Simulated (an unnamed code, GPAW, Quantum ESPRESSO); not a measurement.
## Monolayer MgCl2: surface electronic structure

Aim: the bands that angle-resolved photoemission would see on monolayer MgCl2, and the vacuum level.

Program: unnamed code, Quantum ESPRESSO 7.5 and GPAW 26.7.0. Level of theory: DFT, LDA, plane-wave PAW, default files, scalar-relativistic, in the first sound run; inputs show where later runs differ. Results are calculated unless marked as measured.

## Step 1: Starting point

It takes space group P-4m2 (No. 115, tetragonal). Conventional cell: a = 3.933 Å, b = 3.933 Å, c = 5.664 Å, α = 90.00°, β = 90.00°, γ = 90.00°. Cl has 2 Mg at 2.37 Å nearest. Nearest to Mg lie 4 Cl at 2.37 Å. Farther neighbours and most contacts between anions are not listed.

As a file:

```cif
data_structure
_symmetry_space_group_name_H-M 'P 1'
_symmetry_Int_Tables_number 1
_cell_length_a 3.9335
_cell_length_b 3.9335
_cell_length_c 5.6643
_cell_angle_alpha 90.000
_cell_angle_beta 90.000
_cell_angle_gamma 90.000
_cell_volume 87.64
loop_
_atom_site_label
_atom_site_type_symbol
_atom_site_fract_x
_atom_site_fract_y
_atom_site_fract_z
_atom_site_occupancy
Cl1 Cl 0.50000 0.00000 0.76503 1
Cl2 Cl 0.00000 0.50000 0.23497 1
Mg3 Mg 0.50000 0.50000 0.00000 1
```

## Step 2: The crystal that the slab is cut from

The crystal itself, as given and without relaxation, is the reference for what the surface changes.

The input, input.yaml:

```yaml
crystal:
  lattice:
    - [3.933483, 0.0, 0.0]
    - [0.0, 3.933483, 0.0]
    - [0.0, 0.0, 5.664335]
  atoms:
    - { symbol: Cl, position: [0.5, 0.0, 0.765026] }
    - { symbol: Cl, position: [0.0, 0.5, 0.234974] }
    - { symbol: Mg, position: [0.5, 0.5, 0.0] }
kpoints:
  mp_grid: { grid: [8, 8, 6] }
scf:
  occupations: { method: fermi_dirac, width: 0.02 }
  n_extra_bands: 12
hamiltonian:
  xc: lda
  pseudopotentials: { kind: paw }
output:
  forces: true
  stress: true
  efg: { contact_densities: true }
  dos:
    projected: true
    de: 0.05
    e_range: [-30, 12]
    nscf_kmesh: { grid: [10, 10, 8] }
```

Run with:

```
> dft run input.yaml --threads 4 --pin off --max-ram 12288MiB --backend cpu --events-out ev --progress --plain --runs-dir out
```

Numbers of over 12 decimals in the logs are rounded to 6 here.

The program printed:

```text
scf.n_extra_bands = 12 over 12 filled bands (N_el = 24.0): the run solves 24 bands
Engine: dft, x86_64-unknown-linux-gnu
Pseudopotentials: kind: paw
Pseudopotential: Cl, paw, valence charge 7, recommended cutoff 420 eV (normal), Cl.paw
Pseudopotential: Mg, paw, valence charge 10, recommended cutoff 420 eV (normal), Mg.paw
Functional definition: SPW92
  exchange = slater_x
  correlation = pw_c
Crystal: 3 atoms, lattice volume = 87.640 Å³
Basis set: ecut = 420 eV, 1723 PW (Γ)
Bands: 24, of which v1, the nominal top of the filled ones, is band 12 counted from 1 (11 counted from 0)
Symmetry: 8 space group operations
Space group: P-4m2 (ITA 115), of the structure as read, at distance tolerance 4.4e-5 Å
k-points: 60 of 384 (time reversal used)
Non-local potential: Cl, projectors of the file, l = 0: 2, l = 1: 2, l = 2: 2
Non-local potential: Mg, projectors of the file, l = 0: 3, l = 1: 2, l = 2: 1
PAW form: soft (Blöchl's): semilocal exchange-correlation on the pseudo side does not see the compensation charge
PAW frozen core: Cl, regenerated for the run's functional, and the local potential with it (the file was generated under x = pbe(κ = 0.804, μ = 0.219515), c = pbe(β = 0.066725))
PAW frozen core: Mg, regenerated for the run's functional, and the local potential with it (the file was generated under x = pbe(κ = 0.804, μ = 0.219515), c = pbe(β = 0.066725))
PAW one-centre angular grid: Cl, 110 points (default); XC on 64 Gauss nodes
PAW one-centre angular grid: Mg, 110 points (default); XC on 64 Gauss nodes
Initial density: superposition of atomic densities (neutral atoms: chi_scale 0, normalization atom), corrected by the library's trained network
Initial wavefunctions: pseudopotential atomic-orbital guess
Functional: x = slater, c = lda
SCF iter   1: F=—  HF=-3994.880565 eV  |F-HF|=—  |Δ(HF+E_count)|=         —  Δρ=5.73e-3  dr2=2.50e-2  ethr=1.77e-3  ⟨swp⟩=7.3  Hψ=7875  notcnv=0  defer=45
preconditioner: auto → none  [insulator: Δε(μ)=4.430 eV  Ē_g=15.053 eV  σ=0.020 eV  W_gap=1.00  n_scr=14 (ndim 8)  ℏωp=15.9 eV  f_vac=0.150  D(μ)=0.00/eV (n_scr^D=0)  ε∞_Penn≈2.1]
SCF iter   2: F=—  HF=-3994.870130 eV  |F-HF|=—  |Δ(HF+E_count)|=   1.04e-2  Δρ=2.46e-3  dr2=2.51e-3  ethr=1.04e-4  ⟨swp⟩=3.0  Hψ=3091  notcnv=0  defer=261
SCF iter   3: F=—  HF=-3994.869100 eV  |F-HF|=—  |Δ(HF+E_count)|=   1.03e-3  Δρ=6.30e-4  dr2=3.52e-4  ethr=1.04e-5  ⟨swp⟩=2.0  Hψ=2219  notcnv=0  defer=261
SCF iter   4: F=—  HF=-3994.868994 eV  |F-HF|=—  |Δ(HF+E_count)|=   1.06e-4  Δρ=1.30e-4  dr2=1.79e-5  ethr=1.47e-6  ⟨swp⟩=2.0  Hψ=1447  notcnv=0  defer=261
SCF iter   5: F=—  HF=-3994.868989 eV  |F-HF|=—  |Δ(HF+E_count)|=   4.95e-6  Δρ=3.64e-5  dr2=1.04e-6  ethr=7.46e-8  ⟨swp⟩=2.0  Hψ=1508  notcnv=0  defer=261
SCF iter   6: F=-3994.868989 eV  HF=-3994.868989 eV  |F-HF|=9.35e-10  |Δ(HF+E_count)|=   2.86e-7  Δρ=6.62e-6  dr2=2.37e-8  ethr=4.17e-10  ⟨swp⟩=9.8  Hψ=7335  notcnv=0
SCF 1 converged in 6 iterations: F = -3994.868989 eV  dr2 = 2.37e-8
  greatest PAW one-centre occupation: 1.000 electrons in one spin orbital (limit 2), on the Mg atom at site 2 (counted from 0), in its partial waves of l = 0
NSCF: frozen V_eff on 105 k-points
SCF converged after 6 iterations
Free energy (F): -3994.868989 eV
Harris-Foulkes:  -3994.868989 eV  (|F-HF|=9.35e-10)
Internal energy: -3994.868989 eV  (E = F + TS)
E sigma→0 (E₀):  -3994.868989 eV
Fermi energy:    1.820526 eV
--- Per-component energies (eV) ---
  E_band       = -462.293514
  E_kinetic    = 397.637344
  E_local      = -2599.152199  (includes V_loc(G=0)·N_el)
  E_nonlocal   = 156.482084
  E_hartree    = 943.736718
  E_xc         = -239.808072
  E_vxc        = -279.294338  (∫ρ·V_xc dr)
  E_paw        = -1521.974721  (= ΣΔE_a)
  E_vpaw       = -25.442612  (= ΣTr[D̂ρ^β])
  E_aug_tail   = 0.000196  (compensation charges beyond the density's cutoff)
  E_ewald      = -1132.321803
  E_core_change = 0.531463  (= ΣΔE_core)
  E_smearing   = -0.000000  (= −TS)
  E_closure    = -0.000000  (closes the sum)
  Σ components = -3994.868989   (vs F -3994.868989, Δ=0.00e0)
--- Forces (eV/Å), atoms counted from 1 ---
  atom   1  Cl     0.00000000     0.00000000     0.22990589
  atom   2  Cl    -0.00000000     0.00000000    -0.22990589
  atom   3  Mg     0.00000000     0.00000000     0.00000000
  max |Σ_I F_I| component: 2.78e-17 eV/Å
--- Stress (GPa, compression-positive) ---
       -2.580608       0.000000      -0.000000
        0.000000      -2.580608       0.000000
        0.000000       0.000000      -2.024835
  P = ⅓ Tr σ = -2.3954 GPa (-23.954 kbar)
--- PAW observables at the nuclei: V_zz in 10²¹ V/m², potentials from the cell's mean, atoms counted from 1 ---
  atom   1  Cl V_zz =    +8.003413   η = 0.9751   by run symmetry: allowed
            electrostatic potential = -1771.102174 V   contact ρ = 23904.385742 e/Å³
  atom   2  Cl V_zz =    +8.003413   η = 0.9751   by run symmetry: allowed
            electrostatic potential = -1771.102174 V   contact ρ = 23904.385742 e/Å³
  atom   3  Mg V_zz =    +0.570193   η = 0.0000   by run symmetry: allowed
            electrostatic potential = -1094.837921 V   contact ρ = 7714.136872 e/Å³
--- Band table (eV; the first three rows and the last of 60) ---
  k-point 0: bands = [... 8 lower, -1.7861, -0.7739, -0.5159, -0.5159, 4.0437, 5.6203, 7.8344, 9.9876, ... 8 higher]
  k-point 1: bands = [... 8 lower, -1.7730, -0.9358, -0.5355, -0.5355, 4.3046, 5.7036, 7.9422, 10.0556, ... 8 higher]
  k-point 2: bands = [... 8 lower, -1.7456, -1.2913, -0.5759, -0.5759, 4.9021, 5.8340, 8.2473, 9.8576, ... 8 higher]
  k-point 59: bands = [... 8 lower, -1.6523, -1.4836, -1.4836, -1.1148, 6.7946, 6.7946, 8.0517, 9.4488, ... 8 higher]
```

The job ended after 5.6 s (4 threads of Intel Xeon Platinum 8488C (Sapphire Rapids), shared host; peak memory 0.51 GiB; 17 s of CPU time).

Numbers from this step:

| Property | Result |
| --- | --- |
| free energy | -3994.8690 eV |
| Fermi energy | 1.821 eV |
| symmetry operations | 8 |
| pressure | -2.395 GPa |
| gap on the k-mesh | 4.512 eV |
| zero of energy | valence-band maximum |
| share of occupied states in no projected shell | 0.009 of the occupied states in the window |

The DOS has structure finer than the step of the table below, so its rows give means over 1 eV, whole bins alone (the curve runs from -14.5 to 14.2 eV). Peaks (eV: height): total -12.6: 21.1, -1.4: 8.44, -0.9: 8.18, -0.1: 9.83; Cl 3p -1.7: 5.56, -1.4: 8.23, -0.9: 8.04, -0.1: 9.77; Cl 3s -12.6: 20.8; Mg 3s -12.8: 0.501, -2.7: 0.692, 6.8: 0.705, 8.1: 0.562; Mg 3p* 9.7: 5.83, 10.3: 4.00, 11.0: 5.34, 13.0: 2.85.

* holds the states left over by the projection beside any projected weight of its own. The DOS by E, zero at the valence-band maximum; means over each step; values in states/eV/cell:

```
E (eV)   total    Cl 3p    Cl 3s    Mg 3s   Mg 3p*
   -13    3.61   0.0107     3.43    0.172   2.0e-4
   -12   0.385  0.00101    0.382  0.00147   2.8e-5
   -11       0        0        0        0        0
   -10       0        0        0        0        0
    -9       0        0        0        0        0
    -8       0        0        0        0        0
    -7       0        0        0        0        0
    -6       0        0        0        0        0
    -5       0        0        0        0        0
    -4       0        0        0        0        0
    -3    1.16    0.940   0.0154    0.196   0.0109
    -2    2.70     2.51   0.0305    0.116   0.0448
    -1    5.03     4.93   0.0117   0.0138   0.0705
     0    3.11     3.09  0.00177  0.00128   0.0180
     1       0        0        0        0        0
     2       0        0        0        0        0
     3       0        0        0        0        0
     4  3.1e-5        0        0   2.3e-5        0
     5   0.142   0.0171   0.0177   0.0989  0.00848
     6   0.792   0.0963   0.0534    0.426    0.217
     7    2.02    0.137   0.0383    0.513     1.33
     8    2.23    0.106  0.00958    0.254     1.86
     9    1.95   0.0319  0.00264   0.0364     1.88
    10    3.74   0.0430  0.00375   0.0815     3.62
    11    2.94   0.0178  0.00138   0.0276     2.89
    12    2.06  0.00737   2.8e-4  0.00640     2.05
    13    1.96  0.00751   5.0e-4  0.00686     1.95
```

Maxima picked by a test of local sharpness, so broad peaks and shoulders can be missing; peaks within 0.45 eV of a curve's cut are left out. Valence peaks, by row:

```csv
photon energy (eV),binding energy (eV),height (% of the maximum within 13 eV),main shell,its share (%)
21.2,0.9071,98.7,Cl 3p,99.96
21.2,0.3071,100,Cl 3p,99.98
40.8,12.66,45.05,Cl 3s,97.55
40.8,1.307,97.49,Cl 3p,98.54
40.8,0.9071,99.16,Cl 3p,98.94
40.8,0.3071,100,Cl 3p,99.42
400,12.61,47.2,Cl 3s,98.76
400,1.307,97.09,Cl 3p,99.18
400,0.9071,98.95,Cl 3p,99.39
400,0.3071,100,Cl 3p,99.66
1487,12.61,100,Cl 3s,99.19
1487,1.307,86.63,Cl 3p,98.3
1487,0.9071,88.1,Cl 3p,98.71
1487,0.3071,88.78,Cl 3p,99.27
5415,12.61,100,Cl 3s,99.46
5415,0.9071,31.17,Cl 3p,96.57
5415,0.3071,31.11,Cl 3p,98.03
```

Recipe: projected DOS times atomic cross section and asymmetry factor (unpolarised light, 45° from the beam), occupied states only, Fermi edge at 77 K, a Lorentzian width of 0.2 eV growing by 0.08 eV per eV of binding energy, and a resolution of 0.45 eV. Curves are cut 10 eV under the photon energy, above any shell that the free atom's threshold puts out of reach, or at the lower edge of the window: 11.2 eV at 21.2 eV, 14.5 eV at 40.8 eV, 14.5 eV at 400 eV, 14.5 eV at 1486.7 eV and 14.5 eV at 5414.7 eV. Matrix elements of the solid and inelastic losses aren't modelled, nor non-dipole terms, which matter above 3 keV.

How the area divides among the shells (%):

```csv
shell,21.2 eV,40.8 eV,400 eV,1486.7 eV,5414.7 eV
Cl 3s,0.0,26.8,28.2,48.4,72.7
Cl 3p,99.9,71.3,71.1,50.7,26.3
Mg 3s,0.1,1.6,0.7,0.9,1.0
```

## Step 3: Relaxation

System of this step: MgCl2. The cell holds 3 atoms: 2 Cl and 1 Mg. Its edges and angles: a = 3.933 Å, b = 3.933 Å, c = 17.662 Å, α = 90.0°, β = 90.0°, γ = 90.0°. It derives from MgCl2. How the cell was made: sheets cut from a layered crystal; 1 sheet. Regions: L1, 1 atom (1 Cl); L2, 1 atom (1 Mg); L3, 1 atom (1 Cl). Vacuum lies along c.

The cut or typed positions aren't at rest, and spectra shift with geometry, so the relaxation comes first. A dispersion term is on. Its parameters are those fitted for PBE, a rough choice beside LDA, which binds strongly by itself.

The input, input.yaml:

```yaml
crystal:
  lattice:
    - [3.933483, 0.0, 0.0]
    - [0.0, 3.933483, 0.0]
    - [0.0, 0.0, 17.6619429046]
  atoms:
    - { symbol: Cl, position: [0.0, 0.5, 0.575358156] }
    - { symbol: Mg, position: [0.5, 0.5, 0.5] }
    - { symbol: Cl, position: [0.5, 0.0, 0.424641844] }
kpoints:
  mp_grid: { grid: [6, 6, 1] }
scf:
  occupations: { method: fermi_dirac, width: 0.02 }
  n_extra_bands: 8
hamiltonian:
  xc: lda
  pseudopotentials: { kind: paw }
  dispersion: d3bj
output:
  forces: true
  write_potential: true
  volumetric_format: []
relax:
  f_tol: 0.03
  max_steps: 45
```

The program printed:

```text
Warning: the engine holds no damping parameters fitted to this dispersion correction and functional, so the run takes those fitted to pbe (hamiltonian.dispersion, under Limitations)
[...]
Crystal: 3 atoms, lattice volume = 273.271 Å³
Basis set: ecut = 420 eV, 5379 PW (Γ)
Bands: 20, of which v1, the nominal top of the filled ones, is band 12 counted from 1 (11 counted from 0)
Symmetry: 8 space group operations
[...]
k-points: 10 of 36
[...]
SCF iter   1: F=—  HF=-3995.155833 eV  |F-HF|=—  |Δ(HF+E_count)|=         —  Δρ=3.19e-3  dr2=2.33e-2  ethr=1.77e-3  ⟨swp⟩=8.2  Hψ=1304  notcnv=0
[...]
SCF iter   6: F=-3995.147399 eV  HF=-3995.147399 eV  |F-HF|=9.11e-9  |Δ(HF+E_count)|=   2.78e-7  Δρ=3.24e-6  dr2=2.73e-8  ethr=2.68e-9  ⟨swp⟩=8.0  Hψ=1146  notcnv=0
SCF 1 converged in 6 iterations: F = -3995.147399 eV  dr2 = 2.73e-8
[...]
relax step   1: F+E_penalty+E_count = -3995.14739930 eV  Δ(F+E_penalty+E_count) = +0.000e0 eV  max|allowed force component| = 3.547e-1 eV/Å  Δτ_max = 0.0000 Å  (6 SCF iters, dr2 threshold 2.25e-5 eV, accepted)
[...]
iter 1 solved again at ethr=2.73e-5 eV; its pass at ethr=3.10e-3 eV (dr2=6.56e-3 eV) is discarded
[...]
SCF iter   4: F=-3995.169763 eV  HF=-3995.169763 eV  |F-HF|=3.67e-8  |Δ(HF+E_count)|=   1.19e-5  Δρ=2.07e-5  dr2=7.38e-7  ethr=3.28e-8  ⟨swp⟩=9.0  Hψ=1262  notcnv=0
SCF 2 converged in 4 iterations: F = -3995.169763 eV  dr2 = 7.38e-7
[...]
relax step   2: F+E_penalty+E_count = -3995.16976282 eV  Δ(F+E_penalty+E_count) = -2.236e-2 eV  max|allowed force component| = 1.305e-1 eV/Å  Δτ_max = 0.0460 Å  (4 SCF iters, dr2 threshold 7.86e-6 eV, accepted)
SCF iter   1: F=—  HF=-3995.173851 eV  |F-HF|=—  |Δ(HF+E_count)|=         —  Δρ=6.07e-4  dr2=2.17e-3  ethr=9.60e-5  ⟨swp⟩=4.3  Hψ=579  notcnv=0  defer=32
[...]
SCF iter   4: F=-3995.173184 eV  HF=-3995.173184 eV  |F-HF|=7.25e-8  |Δ(HF+E_count)|=   3.61e-6  Δρ=1.25e-5  dr2=3.23e-7  ethr=4.43e-9  ⟨swp⟩=8.9  Hψ=1237  notcnv=0
SCF 3 converged in 4 iterations: F = -3995.173184 eV  dr2 = 3.23e-7
relax step   3: F+E_penalty+E_count = -3995.17318381 eV  Δ(F+E_penalty+E_count) = -3.421e-3 eV  max|allowed force component| = 1.081e-3 eV/Å  Δτ_max = 0.0259 Å  (4 SCF iters, dr2 threshold 1.06e-6 eV, accepted)
[...]
SCF iter   2: F=-3995.173184 eV  HF=-3995.173184 eV  |F-HF|=1.05e-8  |Δ(HF+E_count)|=   1.79e-8  Δρ=6.13e-6  dr2=5.85e-8  ethr=4.17e-10  ⟨swp⟩=7.3  Hψ=1084  notcnv=0
SCF 4 converged in 2 iterations: F = -3995.173184 eV  dr2 = 5.85e-8
relax step   4: F+E_penalty+E_count = -3995.17318387 eV  Δ(F+E_penalty+E_count) = -6.513e-8 eV  max|allowed force component| = 1.248e-3 eV/Å  Δτ_max = 0.0000 Å  (2 SCF iters, accepted)
NSCF: frozen V_eff on 10 k-points
the band table was solved once a step of the walk had ended and its energy, with any forces and stress, was formed, with the checks that follow a solve (1660 applications of the Hamiltonian). They found nothing against the state; the energy, forces and stress were not computed again (output.eigenvalues in the input reference)
WARN: The output density's exchange-correlation potential varies sharply where the density is thin. Do not read a vacuum level from v_tot or v_xc, or from such a field of the output density. On a cell that repeats whose density bears no net charge and no dipole along the vacuum's axis use v_es (v_loc + v_h of the components); under efield.dipole_correction with no amplitude use v_es + v_field, which holds any externa [...]
SCF converged after 2 iterations
Free energy (F): -3995.173184 eV
[...]
Internal energy: -3995.173184 eV  (E = F + TS)
E sigma→0 (E₀):  -3995.173184 eV
Fermi energy:    -3.136603 eV
[...]
--- Forces (eV/Å), atoms counted from 1 ---
  atom   1  Cl     0.00000000     0.00000000    -0.00124824
  atom   2  Mg    -0.00000000     0.00000000     0.00000000
  atom   3  Cl     0.00000000     0.00000000     0.00124824
  max |Σ_I F_I| component: 1.21e-27 eV/Å
--- Band table (eV; the first three rows and the last of 10) ---
  k-point 0: bands = [... 8 lower, -7.1117, -6.3723, -5.8067, -5.8067, -0.5605, 0.5632, 2.2317, 2.2570, ... 4 higher]
  k-point 1: bands = [... 8 lower, -7.0716, -6.3885, -5.9528, -5.7901, -0.0652, 0.9545, 2.4316, 2.5213, ... 4 higher]
  k-point 2: bands = [... 8 lower, -6.9876, -6.5294, -6.0629, -5.7584, 0.7157, 1.8798, 2.9154, 3.1450, ... 4 higher]
  k-point 9: bands = [... 8 lower, -7.1160, -6.6423, -6.6423, -6.1285, 1.2217, 1.2217, 2.7836, 3.9464, ... 4 higher]
--- Relaxed structure (4 steps of the walk, 4 accepted, 0 SCFs on fresh bases) ---
  F+E_penalty+E_count = -3995.17318387 eV   max|allowed force component| = 1.248e-3 eV/Å
  atoms:
    - { symbol: Cl, position: [0, 0.5, 0.571290] }
    - { symbol: Mg, position: [0.5, 0.5, 0.500000] }
    - { symbol: Cl, position: [0.5, 0.0, 0.428710] }
```

Elapsed: 2.6 s, on 4 threads; peak memory 0.5 GiB; 9 s of CPU time.

The steps of the relaxation:

| step | energy less that of the first step (eV) | largest force component (eV/Å) |
| --- | --- | --- |
| 1 | 0.0000 | 0.3547 |
| 2 | -0.0224 | 0.1305 |
| 3 | -0.0258 | 0.0011 |
| 4 | -0.0258 | 0.0012 |

The run keeps the 8 symmetry operations that it works with, so distortions that break them were not tested.

The atoms that moved most (Å):

| atom | dx | dy | dz | length |
| --- | --- | --- | --- | --- |
| Cl1 | 0.000 | 0.000 | -0.072 | 0.072 |
| Cl3 | 0.000 | 0.000 | 0.072 | 0.072 |

Final coordinates:

```xyz
3
Lattice="3.9335 0.0000 0.0000 0.0000 3.9335 0.0000 0.0000 0.0000 17.6619" Properties=species:S:1:pos:R:3
Cl    0.0000    1.9667   10.0901
Mg    1.9667    1.9667    8.8310
Cl    1.9667    0.0000    7.5719
```

This step gave:

```
free energy                                                         : -3995.1732 eV
Fermi energy                                                        : -3.137 eV
gap on the k-mesh                                                   : 5.183 eV
ionisation potential, upper face                                    : 8.212 eV
upper vacuum level less the lowest empty level (Kohn–Sham affinity) : 3.030 eV
ionisation potential, lower face                                    : 8.212 eV
```

The relaxation ends 8.6 meV an atom lower, with a largest force component of 0.0012 eV/Å.

(Continued in part 2 of 9.)

[Logs are printed without paths, hosts, clocks, repeated set-up lines and the standing remarks that a program may print on its own settings, such as how far it seeks lower states.]

[Hosts, paths, dates, database ids (printed as entryN), source tags and the programs' standing remarks are cut or masked in the printed files.]

[Maps of the electrostatic potential energy from the unnamed code leave out the sawtooth potential of an applied field or a dipole correction, so their vacuum need not be flat; work functions include it.]
